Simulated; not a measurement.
# Ba2FeReO6: parallel and opposed starts

Wanted: the moments of Ba2FeReO6 and the energy of each order that was tried.

Method: PBE with U = 4.5 eV on Fe d and U = 1.5 eV on Re d; plane-wave spin-polarised DFT, collinear, PAW, self-consistent single point; PAW set soft_1.

### Step 1. The structure

The structure is cubic, space group Fm-3m (No. 225). Conventional cell: a = 8.159 Å, b = 8.159 Å, c = 8.159 Å, α = 90.00°, β = 90.00°, γ = 90.00°. Nearest to Ba lie 12 O at 2.89 Å. Nearest to Fe lie 6 O at 2.10 Å. Nearest to Re lie 6 O at 1.98 Å. O has 1 Re at 1.98 Å and 1 Fe at 2.10 Å and 4 Ba at 2.89 Å nearest. Farther neighbours and most contacts between anions are not listed.

Structure file:

```cif
data_structure
_symmetry_space_group_name_H-M 'P 1'
_symmetry_Int_Tables_number 1
_cell_length_a 5.7695
_cell_length_b 5.7695
_cell_length_c 5.7695
_cell_angle_alpha 60.000
_cell_angle_beta 60.000
_cell_angle_gamma 60.000
_cell_volume 135.80
loop_
_atom_site_label
_atom_site_type_symbol
_atom_site_fract_x
_atom_site_fract_y
_atom_site_fract_z
_atom_site_occupancy
Ba1 Ba 0.25000 0.25000 0.25000 1
Ba2 Ba 0.75000 0.75000 0.75000 1
Fe3 Fe 0.00000 0.00000 0.00000 1
Re4 Re 0.50000 0.50000 0.50000 1
O5 O 0.74314 0.25686 0.74314 1
O6 O 0.25686 0.74314 0.25686 1
O7 O 0.25686 0.74314 0.74314 1
O8 O 0.25686 0.25686 0.74314 1
O9 O 0.74314 0.25686 0.25686 1
O10 O 0.74314 0.74314 0.25686 1
```

### Step 2. Order 1, typed as ferro ++

The first start has every moment pointing the same way.

input.yaml

```yaml
crystal:
  lattice:
    - [0.0, 4.0796711311, 4.0796711311]
    - [4.0796711311, 0.0, 4.0796711311]
    - [4.0796711311, 4.0796711311, 0.0]
  atoms:
    - { symbol: Ba, position: [0.25, 0.25, 0.25] }
    - { symbol: Ba, position: [0.75, 0.75, 0.75] }
    - { symbol: Fe, position: [0.0, 0.0, 0.0], spin: 4.0 }
    - { symbol: Re, position: [0.5, 0.5, 0.5], spin: 2.0 }
    - { symbol: O, position: [0.743139, 0.256861, 0.743139] }
    - { symbol: O, position: [0.256861, 0.743139, 0.256861] }
    - { symbol: O, position: [0.256861, 0.743139, 0.743139] }
    - { symbol: O, position: [0.256861, 0.256861, 0.743139] }
    - { symbol: O, position: [0.743139, 0.256861, 0.256861] }
    - { symbol: O, position: [0.743139, 0.743139, 0.256861] }
magnetization:
  spin_polarized: true
kpoints:
  mp_grid: { grid: [6, 6, 6] }
hamiltonian:
  xc: pbe
  hubbard:
    sites:
      - { species: Fe, l: d, u_eff: 4.5 }
      - { species: Re, l: d, u_eff: 1.5 }
    projectors: ortho-atomic
  pseudopotentials: { kind: paw, paw: { folder: soft_1 } }
scf:
  occupations: { method: fermi_dirac, width: 0.05 }
checkpoint:
  write: ground.run
  compress: false
  write_wavefunctions: false
  write_every: 100000
```

Command:

```sh
dft run input.yaml --threads 4 --pin off --max-ram 15360MiB --backend cpu --events-out ev --progress --plain --runs-dir out
```

Numbers of over 12 decimals in the logs are rounded to 6 here.

The log of the run:

```text
Engine: dft, aarch64-unknown-linux-gnu
Pseudopotentials: kind: paw
Pseudopotential: Ba, paw, valence charge 10, recommended cutoff 420 eV (normal), soft_1/Ba.paw
Pseudopotential: Fe, paw, valence charge 16, recommended cutoff 420 eV (normal), soft_1/Fe.paw
Pseudopotential: Re, paw, valence charge 15, recommended cutoff 420 eV (normal), soft_1/Re.paw
Pseudopotential: O, paw, valence charge 6, recommended cutoff 420 eV (normal), soft_1/O.paw
Functional definition: PBE
  parameter kappa = 0.804
  parameter beta = 0.066725
  exchange = pbe_x(kappa = kappa, mu = beta*pi^2/3)
  correlation = pbe_c(beta = beta)
Crystal: 10 atoms, lattice volume = 135.802 Å³
Basis set: ecut = 420 eV, 2685 PW (Γ)
Bands: 57, of which v1, the nominal top of the filled ones, is band 44 counted from 1 (43 counted from 0)
Symmetry: 48 space group operations
Space group: Fm-3m (ITA 225), of the structure as read, at distance tolerance 5.1e-5 Å
Magnetic group: BNS 225.116 (UNI 1618), of the structure as read, at distance tolerance 5.1e-5 Å
k-points: 16 of 216
Non-local potential: Ba, projectors of the file, l = 0: 3, l = 1: 2, l = 2: 2, l = 3: 2
Non-local potential: Fe, projectors of the file, l = 0: 3, l = 1: 2, l = 2: 3, l = 3: 1
Non-local potential: Re, projectors of the file, l = 0: 3, l = 1: 2, l = 2: 2, l = 3: 1
Non-local potential: O, projectors of the file, l = 0: 2, l = 1: 2, l = 2: 1
PAW form: soft (Blöchl's): semilocal exchange-correlation on the pseudo side does not see the compensation charge
PAW one-centre angular grid: Ba, 194 points (default); XC on 64 Gauss nodes
PAW one-centre angular grid: Fe, 590 points (default); XC on 64 Gauss nodes
PAW one-centre angular grid: Re, 590 points (default); XC on 64 Gauss nodes
PAW one-centre angular grid: O, 110 points (default); XC on 64 Gauss nodes
Initial density: superposition of atomic densities (chi_scale 0.1, normalization cell, long waves kept (reshape's long-wave potential 0.00 eV rms))
Starting moments: Σ|m| = 6 μB on 2 of 10 sites
Initial wavefunctions: pseudopotential atomic-orbital guess
Functional: x = pbe(κ = 0.804, μ = 0.219515), c = pbe(β = 0.066725)
SCF iter   1: F=—  HF=-30659.095624 eV  |F-HF|=—  |Δ(HF+E_count)|=         —  Δρ=1.00e-1 (↑6.92e-2 ↓1.00e-1)  dr2=4.20e1  dr2_m=3.17e0  M=3.000 μB ∫|m|=3.188 μB  β_m=0.30  ethr=3.10e-3  ⟨swp⟩=9.9  Hψ=8463  notcnv=0  defer=21
preconditioner: auto → Kerker (q_TF=auto, 2.533 Å⁻¹)  [metal: Δε(μ)=0.007 eV  Ē_g=12.072 eV  σ=0.050 eV  W_gap=0.04  n_scr=26 (ndim 8)  ℏωp=26.1 eV  f_vac=0.000  D(μ)=6.28/eV (n_scr^D=58)]
spin=Collinear: Kerker preconditioning applied to the charge; magnetization (m = ρ↑ − ρ↓) channel mixes plain (no charge-response kernel on spin).
SCF iter   2: F=—  HF=-30657.198418 eV  |F-HF|=—  |Δ(HF+E_count)|=    1.90e0  Δρ=6.94e-2 (↑2.44e-2 ↓6.94e-2)  dr2=8.89e0  dr2_m=1.56e0  M=6.371 μB ∫|m|=6.382 μB  β_m=0.30  ethr=3.10e-3  ⟨swp⟩=3.7  Hψ=4152  notcnv=0  defer=125
SCF iter   3: F=—  HF=-30656.581245 eV  |F-HF|=—  |Δ(HF+E_count)|=   6.17e-1  Δρ=4.31e-2 (↑1.86e-2 ↓4.31e-2)  dr2=3.95e0  dr2_m=7.71e-1  M=6.119 μB ∫|m|=6.126 μB  β_m=0.30  ethr=3.10e-3  ⟨swp⟩=2.9  Hψ=3775  notcnv=0  defer=152
SCF iter   4: F=—  HF=-30657.828934 eV  |F-HF|=—  |Δ(HF+E_count)|=    1.25e0  Δρ=1.03e-1 (↑4.52e-2 ↓1.03e-1)  dr2=2.95e1  dr2_m=2.33e0  M=3.000 μB ∫|m|=3.188 μB  β_m=0.30  ethr=3.10e-3  ⟨swp⟩=4.0  Hψ=3724  notcnv=0  defer=151
SCF iter   5: F=—  HF=-30656.518915 eV  |F-HF|=—  |Δ(HF+E_count)|=    1.31e0  Δρ=5.72e-2 (↑1.78e-2 ↓5.72e-2)  dr2=5.88e0  dr2_m=1.28e0  M=6.125 μB ∫|m|=6.129 μB  β_m=1.00  ethr=3.10e-3  ⟨swp⟩=3.8  Hψ=4077  notcnv=0  defer=140
SCF iter   6: F=—  HF=-30656.211309 eV  |F-HF|=—  |Δ(HF+E_count)|=   3.08e-1  Δρ=2.42e-2 (↑2.20e-2 ↓2.42e-2)  dr2=4.04e0  dr2_m=3.28e-2  M=6.461 μB ∫|m|=6.467 μB  β_m=1.00  ethr=3.10e-3  ⟨swp⟩=2.9  Hψ=2338  notcnv=0  defer=150
SCF iter   7: F=—  HF=-30656.198852 eV  |F-HF|=—  |Δ(HF+E_count)|=   1.25e-2  Δρ=2.03e-2 (↑1.99e-2 ↓2.03e-2)  dr2=3.18e0  dr2_m=2.02e-2  M=6.714 μB ∫|m|=6.720 μB  β_m=0.30  ethr=3.10e-3  ⟨swp⟩=2.2  Hψ=1922  notcnv=0  defer=150
Mixer restart at iter 7: flushing history
spin-set hold released at iteration 7 (site moments contracting): the magnetisation degrees of freedom join the quasi-Newton model from the next iteration; the mixer history was flushed
SCF iter   8: F=—  HF=-30655.928541 eV  |F-HF|=—  |Δ(HF+E_count)|=   2.70e-1  Δρ=9.01e-3 (↑8.88e-3 ↓9.01e-3)  dr2=7.47e-2  dr2_m=8.48e-2  M=5.921 μB ∫|m|=5.931 μB  β_m=0.30  ethr=3.10e-3  ⟨swp⟩=3.1  Hψ=2429  notcnv=0  defer=150
SCF iter   9: F=—  HF=-30655.965121 eV  |F-HF|=—  |Δ(HF+E_count)|=   3.66e-2  Δρ=7.90e-3 (↑6.99e-3 ↓7.90e-3)  dr2=2.76e-2  dr2_m=6.13e-2  M=5.834 μB ∫|m|=5.845 μB  β_m=0.65  ethr=8.59e-5  ⟨swp⟩=2.7  Hψ=3253  notcnv=0  defer=153
[...]
SCF 1 converged in 65 iterations: F = -30656.437360 eV  dr2 = 1.23e-8
  greatest PAW one-centre occupation: 1.002 electrons in one spin orbital (limit 2), on the Fe atom at site 2 (counted from 0), in its partial waves of l = 1
Symmetry: 12 space group operations
k-points: 32 of 216
Initial density: read from a saved state, or passed on in memory by an earlier SCF of this step, an earlier step, the calling program or the single point that the run made first
Starting moments: Σ|m| = 6 μB on 2 of 10 sites; this step starts from the density that it was given
[...]
preconditioner: auto → Kerker (q_TF=auto, 2.533 Å⁻¹)  [metal: Δε(μ)=0.020 eV  Ē_g=13.449 eV  σ=0.050 eV  W_gap=0.10  n_scr=26 (ndim 8)  ℏωp=26.8 eV  f_vac=0.000  D(μ)=2.88/eV (n_scr^D=14)]
spin=Collinear: Kerker preconditioning applied to the charge; magnetization (m = ρ↑ − ρ↓) channel mixes plain (no charge-response kernel on spin).
[...]
SCF 2 converged in 8 iterations: F = -30656.676048 eV  dr2 = 2.82e-9
  greatest PAW one-centre occupation: 1.003 electrons in one spin orbital (limit 2), on the Fe atom at site 2 (counted from 0), in its partial waves of l = 1
Symmetry: 4 space group operations
k-points: 68 of 216
[...]
preconditioner: auto → Kerker (q_TF=auto, 2.533 Å⁻¹)  [metal: Δε(μ)=0.021 eV  Ē_g=13.447 eV  σ=0.050 eV  W_gap=0.10  n_scr=26 (ndim 8)  ℏωp=26.8 eV  f_vac=0.000  D(μ)=2.42/eV (n_scr^D=14)]
spin=Collinear: Kerker preconditioning applied to the charge; magnetization (m = ρ↑ − ρ↓) channel mixes plain (no charge-response kernel on spin).
[...]
SCF 3 converged in 8 iterations: F = -30656.702813 eV  dr2 = 1.53e-8
[...]
eigensolver tolerance schedule: the retry pair's looser diagonalisation over-reported the residual by 11207.96 of it (diagonalisation noise at 2.90 of the residual, at the tolerance the schedule requests for it); recorded, not acted on — ethr = c·dr2/N_el stays at c = 1.0e-1
preconditioner: auto → Kerker (q_TF=auto, 2.533 Å⁻¹)  [metal: Δε(μ)=0.017 eV  Ē_g=13.434 eV  σ=0.050 eV  W_gap=0.08  n_scr=26 (ndim 8)  ℏωp=26.8 eV  f_vac=0.000  D(μ)=4.15/eV (n_scr^D=26)]
spin=Collinear: Kerker preconditioning applied to the charge; magnetization (m = ρ↑ − ρ↓) channel mixes plain (no charge-response kernel on spin).
[...]
SCF 4 converged in 3 iterations: F = -30656.702813 eV  dr2 = 2.94e-9
Initial wavefunctions: those read from a saved state, or passed on in memory by an earlier step or the calling program
[...]
spin=Collinear: Kerker preconditioning applied to the charge; magnetization (m = ρ↑ − ρ↓) channel mixes plain (no charge-response kernel on spin).
[...]
an SCF along what the orbitals of the run's state read of its open shells (or to have them read: on a GPU, or by another smearing), with 44 of the crystal's symmetry operations given up (68 k-points in place of 16), reached no lower state that the run goes on to. This is no proof of a minimum
Symmetry: 2 space group operations
k-points: 112 of 216
[...]
spin=Collinear: Kerker preconditioning applied to the charge; magnetization (m = ρ↑ − ρ↓) channel mixes plain (no charge-response kernel on spin).
[...]
SCF iter   7: F=-30656.731126 eV  HF=-30656.731126 eV  |F-HF|=8.20e-9  |Δ(HF+E_count)|=   1.83e-7  Δρ=2.64e-6 (↑1.90e-6 ↓2.64e-6)  dr2=1.50e-8  dr2_m=1.80e-9  M=3.000 μB ∫|m|=4.812 μB  ethr=1.15e-10  ⟨swp⟩=1.1  Hψ=36072  notcnv=0
SCF iter   8: F=-30656.731126 eV  HF=-30656.731126 eV  |F-HF|=8.16e-9  |Δ(HF+E_count)|=  3.64e-11  Δρ=2.65e-6 (↑1.89e-6 ↓2.65e-6)  dr2=1.50e-8  dr2_m=1.81e-9  M=3.000 μB ∫|m|=4.812 μB  ethr=1.72e-11  ⟨swp⟩=1.0  Hψ=45754  notcnv=0
SCF 5 converged in 8 iterations: F = -30656.731126 eV  dr2 = 1.50e-8
iter 1 solved again at ethr=1.72e-11 eV; its pass at ethr=3.10e-3 eV (dr2=1.50e-8 eV) is discarded
SCF iter   1: F=—  HF=-30656.731126 eV  |F-HF|=—  |Δ(HF+E_count)|=         —  Δρ=2.65e-6 (↑1.90e-6 ↓2.65e-6)  dr2=1.50e-8  dr2_m=1.81e-9  M=3.000 μB ∫|m|=4.812 μB  β_m=0.30  ethr=1.72e-11  ⟨swp⟩=2.4  Hψ=39736  notcnv=0  defer=7
preconditioner: auto → Kerker (q_TF=auto, 2.533 Å⁻¹)  [metal: Δε(μ)=0.062 eV  Ē_g=13.439 eV  σ=0.050 eV  W_gap=0.30  n_scr=26 (ndim 8)  ℏωp=26.8 eV  f_vac=0.000  D(μ)=2.77/eV (n_scr^D=14)]
spin=Collinear: Kerker preconditioning applied to the charge; magnetization (m = ρ↑ − ρ↓) channel mixes plain (no charge-response kernel on spin).
SCF iter   2: F=-30656.731126 eV  HF=-30656.731126 eV  |F-HF|=3.77e-9  |Δ(HF+E_count)|=  2.98e-10  Δρ=2.21e-6 (↑1.14e-6 ↓2.21e-6)  dr2=1.05e-8  dr2_m=1.47e-9  M=3.000 μB ∫|m|=4.812 μB  ethr=1.72e-11  ⟨swp⟩=6.4  Hψ=35864  notcnv=0
SCF 6 converged in 2 iterations: F = -30656.731126 eV  dr2 = 1.05e-8
iter 1 solved again at ethr=1.20e-11 eV; its pass at ethr=1.15e-6 eV (dr2=1.05e-8 eV) is discarded
SCF iter   1: F=—  HF=-30656.731126 eV  |F-HF|=—  |Δ(HF+E_count)|=         —  Δρ=2.21e-6 (↑1.14e-6 ↓2.21e-6)  dr2=1.05e-8  dr2_m=1.47e-9  M=3.000 μB ∫|m|=4.812 μB  ethr=1.20e-11  ⟨swp⟩=1.0  Hψ=51819  notcnv=0
spin=Collinear: Kerker preconditioning applied to the charge; magnetization (m = ρ↑ − ρ↓) channel mixes plain (no charge-response kernel on spin).
SCF iter   2: F=—  HF=-30656.731134 eV  |F-HF|=—  |Δ(HF+E_count)|=   8.01e-6  Δρ=9.63e-5 (↑7.68e-5 ↓9.63e-5)  dr2=6.20e-5  dr2_m=9.22e-7  M=3.000 μB ∫|m|=4.812 μB  ethr=1.15e-6  ⟨swp⟩=1.0  Hψ=34720  notcnv=0
SCF iter   3: F=—  HF=-30656.731127 eV  |F-HF|=—  |Δ(HF+E_count)|=   7.96e-6  Δρ=1.07e-5 (↑1.07e-5 ↓1.04e-5)  dr2=9.79e-7  dr2_m=3.11e-8  M=3.000 μB ∫|m|=4.812 μB  ethr=7.68e-8  ⟨swp⟩=1.0  Hψ=26432  notcnv=0
SCF iter   4: F=-30656.731127 eV  HF=-30656.731127 eV  |F-HF|=1.57e-8  |Δ(HF+E_count)|=   8.70e-8  Δρ=1.59e-6 (↑1.52e-6 ↓1.59e-6)  dr2=1.68e-8  dr2_m=1.42e-10  M=3.000 μB ∫|m|=4.812 μB  ethr=1.15e-10  ⟨swp⟩=1.9  Hψ=30762  notcnv=0
an SCF along what the orbitals of the run's state read of its open shells (or to have them read: on a GPU, or by another smearing), with 46 of the crystal's symmetry operations given up (112 k-points in place of 16), reached no lower state that the run goes on to. This is no proof of a minimum
SCF converged after 2 iterations
Stability not told: the SCF's own minimisation came to no verdict on its close; the lowest value that the minimisation read is 2.8e-2 (residual 3.7e-4): no lower mode is shown, and none is ruled out
Magnetization: 3.0000 μB (45.0000 up, 42.0000 down)
Absolute magnetization: 4.8172 μB (∫|ρ↑−ρ↓|, with the PAW one-centre terms)
Spin contamination: 0.9790 ħ² per cell (⟨S²⟩ above its minimum at these occupations)
Per-site moments (μB) at R_I (Å): [(-0.00590016, 1.190189), (-0.00590016, 1.190189), (3.456644, 0.864524), (-0.480088, 0.818340), (0.021728, 0.818340), (0.021728, 0.818340), (0.00853798, 0.818340), (0.021730, 0.818340), (0.00853798, 0.818340), (0.021730, 0.818340)]
Free energy (F): -30656.731126 eV
Harris-Foulkes:  -30656.731126 eV  (|F-HF|=3.77e-9)
Internal energy: -30656.708461 eV  (E = F + TS)
E sigma→0 (E₀):  -30656.719794 eV
Entropy (-TS):   -0.022665 eV (-2.267 meV/atom)
Fermi energy:    12.104950 eV
--- Per-component energies (eV) ---
  E_band       = -517.703953
  E_kinetic    = 2167.288319
  E_local      = -6947.525802  (includes V_loc(G=0)·N_el)
  E_nonlocal   = 876.450384
  E_hartree    = 2724.289347
  E_xc         = -1290.385275
  E_vxc        = -1232.738017  (∫ρ·V_xc dr)
  E_hubbard    = 2.744468  (on-site DFT+U / exact-exchange correction)
  E_vhub       = -12.164533  (the Hubbard potential's part of the band-sum identity)
  E_paw        = -21452.325047  (= ΣΔE_a)
  E_vpaw       = -817.599377  (= ΣTr[D̂ρ^β])
  E_aug_tail   = 0.003633  (compensation charges beyond the density's cutoff)
  E_ewald      = -6737.248488
  E_smearing   = -0.022665  (= −TS)
  E_closure    = -0.000000  (closes the sum)
  Σ components = -30656.731126   (vs F -30656.731126, Δ=0.00e0)
--- Band table (eV; the first three rows and the last of 224) ---
  k-point 0 ↑: bands = [... 40 lower, 9.8444, 9.8444, 10.1026, 10.1689, 10.1689, 12.8591, 12.9905, 12.9906, ... 9 higher]
  k-point 1 ↑: bands = [... 40 lower, 9.9492, 9.9829, 10.0808, 10.1256, 10.2207, 12.8394, 12.9874, 13.0114, ... 9 higher]
  k-point 2 ↑: bands = [... 40 lower, 9.6572, 9.6952, 9.8882, 10.5786, 10.7724, 12.7727, 12.9683, 13.0195, ... 9 higher]
  k-point 111 ↓: bands = [... 40 lower, 11.2233, 12.0200, 12.1602, 12.3314, 14.9478, 14.9670, 15.8345, 16.7102, ... 9 higher]
Occupation matrices written to <dir>
```

The job ended after 12 min (4 threads of Arm Neoverse V1, shared host; peak memory 4.5 GiB).

The column dr2 measures how far the density is from self-consistency, as an energy; F and HF (Harris–Foulkes) agree once it is small.

Site moment by atom:

| atom | site moment (μB) |
| --- | --- |
| Ba1 | -0.01 |
| Ba2 | -0.01 |
| Fe3 | 3.46 |
| Re4 | -0.48 |
| O5 | 0.02 |
| O6 | 0.02 |
| O7 | 0.01 |
| O8 | 0.02 |
| O9 | 0.01 |
| O10 | 0.02 |

The run ends ferrimagnetic, with moments up to 3.46 μB; some typed moments turned over.

(Continued in part 2 of 2.)

[Logs and program files are shortened in this print: banners, set-up blocks, solver, clock and traceback lines can be left out without a mark of their own.]

[Logs are printed without paths, hosts, clocks, repeated set-up lines and the standing remarks that a program may print on its own settings, such as how far it seeks lower states.]

[Hosts, paths, dates, database ids (printed as entryN), source tags and the programs' standing remarks are cut or masked in the printed files.]

[Where a cell is said to come from a database of computed structures, the database is the Materials Project.]
